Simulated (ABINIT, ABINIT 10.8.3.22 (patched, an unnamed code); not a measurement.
# CsCaH3 (Pm-3m): changed settings of a GW run in ABINIT

A base run on CsCaH3 (Pm-3m), then changed inputs.

Method: LDA and many-body steps on it, plane waves, in ABINIT 10.8.3.22 (patched build).

### Step 1. Starting point

Symmetry: Pm-3m, No. 221, cubic system. Conventional cell: a = 4.621 Å, b = 4.621 Å, c = 4.621 Å, α = 90.00°, β = 90.00°, γ = 90.00°. Nearest to Cs lie 12 H at 3.27 Å. Nearest to Ca lie 6 H at 2.31 Å. Nearest to H lie 2 Ca at 2.31 Å and 8 H at 3.27 Å and 4 Cs at 3.27 Å. Farther neighbours are not listed.

The cell and positions are those that the Materials Project relaxed with its own functionals (PBE, PBE+U or r2SCAN), kept fixed. Spin-orbit coupling is left out unless a step names it.

### Step 2. Screening, 2×2×2 mesh, 76 bands, screening to 114.3 eV

This step: ABINIT 10.8.3.22 (patched build); RPA screening on LDA, plane waves, norm-conserving pseudopotentials.

The RPA dielectric matrix is built and inverted for each q.

run.abi

```
acell 3*1.0 Angstrom
rprim 
  4.621186000000 0.000000000000 0.000000000000
  0.000000000000 4.621186000000 0.000000000000
  0.000000000000 0.000000000000 4.621186000000
ntypat 3
znucl 55 20 1
natom 5
typat 1 2 3 3 3
xred 
  0.000000000000 0.000000000000 0.000000000000
  0.500000000000 0.500000000000 0.500000000000
  0.500000000000 0.000000000000 0.500000000000
  0.000000000000 0.500000000000 0.500000000000
  0.500000000000 0.500000000000 0.000000000000
pp_dirpath "pseudos"
pseudos "Cs.upf, Ca.upf, H.upf"
ecut 31
ngkpt 2 2 2
nshiftk 1
shiftk 0 0 0
kptopt 1
chksymbreak 0
istwfk *1
occopt 1
irdwfk 1
optdriver 3
nband 76
ecuteps 4.2
inclvkb 2
awtr 1
symchi 1
indata_prefix "in"
outdata_prefix "out"
tmpdata_prefix "tmp"
```

The run is started by

```console
$ abinit run.abi > log
```

Output:

```text
.Version 10.8.3.22 of ABINIT. v10.8.2 released Aug 2026.

 Symmetries : space group Pm -3 m (#221); Bravais cP (primitive cubic)
[... echo of the input left out ...]
== DATASET  1 ==================================================================
-   mpi_nproc: 1, omp_nthreads: -1 (-1 if OMP is not activated)

--- !DatasetInfo
iteration_state: {dtset: 1, }
dimensions: {natom: 5, nkpt: 4, mband: 76, nsppol: 1, nspinor: 1, nspden: 1, mpw: 5520, }
cutoff_energies: {ecut:  31.0, pawecutdg:  -1.0, }
electrons: {nelect:   2.20000000E+01, charge:   0.00000000E+00, occopt:   1.00000000E+00, tsmear:   1.00000000E-02, }

 SCREENING: Calculation of the susceptibility and dielectric matrices

 Based on a program developped by R.W. Godby, V. Olevano, G. Onida, and L. Reining.
 Incorporated in ABINIT by V. Olevano, G.-M. Rignanese, and M. Torrent.
.Using double precision arithmetic ; gwpc =  8

[... cell and pseudopotentials left out ...]
--------------------------------------------------------------------------------

 ==== K-mesh for the wavefunctions ====
 Number of points in the irreducible wedge :     4
[... list of points left out ...]
 Together with 48 symmetry operations and time-reversal symmetry
 yields     8 points in the full Brillouin Zone.

 ==== Q-mesh for the screening function ====
 Number of points in the irreducible wedge :     4
[... list of points left out ...]
 Together with 48 symmetry operations and time-reversal symmetry
 yields     8 points in the full Brillouin Zone.

 setmesh: FFT mesh size selected  =    30x   30x   30
          total number of points  =        27000

 vcoul_init : cutoff-mode = AUXILIARY_FUNCTION
 q-points for optical limit:   1
     1)      0.000010    0.000020    0.000030

- screening: taking advantage of time-reversal symmetry
- Maximum band index for partially occupied states nbvw = 11
- Remaining bands to be divided among processors   nbcw = 65
- Number of bands treated by each node ~65

 Number of electrons calculated from density =   22.0000; Expected =   22.0000
 average of density, n =  0.033034
 r_s =    1.9334
 omega_plasma =   17.5323 [eV]

 calculating chi0 at frequencies [eV] :
  1    0.000000E+00    0.000000E+00
  2    0.000000E+00    1.753228E+01

--------------------------------------------------------------------------------
  q-point number  1        q = ( 0.000000, 0.000000, 0.000000) [r.l.u.]
--------------------------------------------------------------------------------
[... chi0 elements left out ...]
 For q-point:  0.000010 0.000020 0.000030
  dielectric constant =   4.3346
  dielectric constant without local fields =   4.8923

  Average fulfillment of the sum rule on Im[epsilon] for q-point    1 :     65.34  [%]
[... wings left out ...]
  q-point number  2        q = ( 0.500000, 0.000000, 0.000000) [r.l.u.]
--------------------------------------------------------------------------------
[... chi0 elements left out ...]
  Average fulfillment of the sum rule on Im[epsilon] for q-point    2 :     74.71  [%]

 [... 2 further q-points ...]
```

It took 17 s on 1 MPI rank of Arm Neoverse V1, shared host; peak memory 0.27 GiB.

Numbers from this step:

* ε∞ with local fields, on this mesh, along the program's q direction: 4.335
* the same without local fields: 4.892
* plasma frequency: 17.53 eV
* plane waves in the screening matrix: 257

Local fields lower ε∞ by 11 %. On a Γ-centred mesh this coarse the value itself is usually too large, while a short band sum pulls it down.

### Step 3. Base

The self-energy is evaluated for the states that the input lists, and the levels follow from it, in one-shot runs by the linearised quasiparticle equation.

This step: G0W0 on LDA, plane waves, norm-conserving pseudopotentials.

run.abi, as its differences from that of step 2:

```diff
@@ -26,8 +26,17 @@
 irdwfk 1
-optdriver 3
+optdriver 4
 nband 76
+gwcalctyp 0
+ecutsigx 31
+symsigma 1
+nkptgw 2
+kptgw 
+  0.5000000000 0.5000000000 0.0000000000
+  0.0000000000 0.0000000000 0.0000000000
+bdgw 
+  10 14
+  10 14
 ecuteps 4.2
-inclvkb 2
-awtr 1
-symchi 1
+irdscr 1
+ppmodel 1
 indata_prefix "in"
```

The run is started by

```console
$ abinit run.abi > log
```

Output:

```text
.Version 10.8.3.22 of ABINIT. v10.8.2 released Aug 2026.

 Symmetries : space group Pm -3 m (#221); Bravais cP (primitive cubic)
[... echo of the input left out ...]
== DATASET  1 ==================================================================
-   mpi_nproc: 1, omp_nthreads: -1 (-1 if OMP is not activated)

--- !DatasetInfo
iteration_state: {dtset: 1, }
dimensions: {natom: 5, nkpt: 4, mband: 76, nsppol: 1, nspinor: 1, nspden: 1, mpw: 5520, }
cutoff_energies: {ecut:  31.0, pawecutdg:  -1.0, }
electrons: {nelect:   2.20000000E+01, charge:   0.00000000E+00, occopt:   1.00000000E+00, tsmear:   1.00000000E-02, }

 SIGMA: Calculation of the GW corrections

 Based on a program developped by R.W. Godby, V. Olevano, G. Onida, and L. Reining.
 Incorporated in ABINIT by V. Olevano, G.-M. Rignanese, and M. Torrent.
.Using double precision arithmetic ; gwpc =  8

[... cell and pseudopotentials left out ...]
--------------------------------------------------------------------------------

 ==== K-mesh for the wavefunctions ====
 Number of points in the irreducible wedge :     4
[... list of points left out ...]
 Together with 48 symmetry operations and time-reversal symmetry
 yields     8 points in the full Brillouin Zone.

 ==== Q-mesh for screening function ====
 Number of points in the irreducible wedge :     4
[... list of points left out ...]
 Together with 48 symmetry operations and time-reversal symmetry
 yields     8 points in the full Brillouin Zone.

 vcoul_init : cutoff-mode = AUXILIARY_FUNCTION
 q-points for optical limit:   1
     1)      0.000010    0.000020    0.000030
 setmesh: FFT mesh size selected  =    45x   45x   45
          total number of points  =        91125

 Number of electrons calculated from density =   22.0000; Expected =   22.0000
 average of density, n =  0.033034
 r_s =    1.9334
 omega_plasma =   17.5323 [eV]

 === KS Band Gaps ===
  >>>> For spin  1
   Minimum direct gap =   2.8099 [eV], located at k-point      :   0.5000  0.5000  0.0000
   Fundamental gap    =   2.8099 [eV], Top of valence bands at :   0.5000  0.5000  0.0000
                                       Bottom of conduction at :   0.5000  0.5000  0.0000
 SIGMA fundamental parameters:
 PLASMON POLE MODEL  1
 number of plane-waves for SigmaX                 5449
 number of plane-waves for SigmaC and W            257
 number of plane-waves for wavefunctions          5449
 number of bands                                    76
 number of independent spin polarizations            1
 number of spinorial components                      1
 number of k-points in IBZ                           4
 number of q-points in IBZ                           4
 number of symmetry operations                      48
 number of k-points in BZ                            8
 number of q-points in BZ                            8
 number of frequencies for dSigma/dE                 9
 frequency step for dSigma/dE [eV]                0.25
 number of omega for Sigma on real axis              0
 max omega for Sigma on real axis  [eV]           0.00
 zcut for avoiding poles [eV]                     0.10

 EPSILON^-1 parameters (SCR file):
 dimension of the eps^-1 matrix on file            257
 dimension of the eps^-1 matrix used               257
 number of plane-waves for wavefunctions          5449
 number of bands                                    76
 number of q-points in IBZ                           4
 number of frequencies                               2
 number of real frequencies                          1
 number of imag frequencies                          1

 matrix elements of self-energy operator (all in [eV])

 Perturbative Calculation

--- !SelfEnergy_ee
iteration_state: {dtset: 1, }
kpoint     : [   0.500,    0.500,    0.000, ]
spin       : 1
KS_gap     :    2.810
QP_gap     :    5.088
Delta_QP_KS:    2.278
data: !SigmaeeData |
     Band     E0 <VxcDFT>   SigX SigC(E0)      Z dSigC/dE  Sig(E)    E-E0       E
       10   1.393 -10.765 -14.152   2.174   0.781  -0.281 -11.712  -0.947   0.447
       11   1.393 -10.765 -14.152   2.174   0.781  -0.281 -11.712  -0.947   0.447
       12   4.203  -8.802  -3.896  -3.282   0.820  -0.219  -7.470   1.332   5.535
       13   5.627 -10.663  -4.769  -3.633   0.809  -0.236  -8.833   1.830   7.456
       14   5.627 -10.663  -4.769  -3.633   0.809  -0.236  -8.833   1.830   7.456

--- !SelfEnergy_ee
iteration_state: {dtset: 1, }
kpoint     : [   0.000,    0.000,    0.000, ]
spin       : 1
KS_gap     :    6.031
QP_gap     :    9.145
Delta_QP_KS:    3.114
data: !SigmaeeData |
     Band     E0 <VxcDFT>   SigX SigC(E0)      Z dSigC/dE  Sig(E)    E-E0       E
       10   0.726 -10.488 -13.531   2.082   0.777  -0.288 -11.234  -0.746  -0.020
       11   0.726 -10.488 -13.531   2.082   0.777  -0.288 -11.234  -0.746  -0.020
       12   6.757 -12.781  -5.761  -4.046   0.796  -0.256 -10.413   2.368   9.125
       13   6.757 -12.781  -5.761  -4.046   0.796  -0.256 -10.413   2.368   9.125
       14   6.757 -12.781  -5.761  -4.046   0.796  -0.256 -10.413   2.368   9.125

== END DATASET(S) ==============================================================
================================================================================

 -outvars: echo values of variables after computation  --------
           etotal      0.0000000000E+00
            nband          76
             nkpt           4
          spgroup         221
 [... the other variables as echoed above ...]

 Calculation completed.
```

Elapsed: 16 s, on 1 MPI rank; peak memory 0.26 GiB.

Numbers from this step:

```
G0W0 gap on the points computed              : 5.088 eV
starting gap on the mesh                     : 2.810 eV
k of the valence top                         : 0.5, 0.5, 0
k of the conduction bottom                   : 0.5, 0.5, 0
Z at the valence top                         : 0.781
Z at the conduction bottom                   : 0.82
least direct G0W0 gap on the computed points : 5.088 eV
```

The gap on the mesh goes from 2.81 eV to 5.09 eV, a correction of +2.28 eV.

[end of part 1 of 2]

[Paths, hosts, dates, memory and timing lines, banners, echoed tables and standing remarks are left out of the program output.]

[Logs are printed without paths, hosts, clocks, repeated set-up lines and the standing remarks that a program may print on its own settings, such as how far it seeks lower states.]

[Runs of the session that timed out or met a known fault of the program may be left out.]

[Hosts, paths, dates, database ids (printed as entryN), source tags and the programs' standing remarks are cut or masked in the printed files.]

[G0W0 gaps are taken among the corrected bands and points alone; a level outside them can change the order at an edge.]

[Where the unnamed code stands beside ABINIT at settings called matched, ABINIT's density can come from a denser mesh and the files from another edition; pairs whose starting gaps differed by over 0.03 eV were left out, so agreement reads better than it is.]
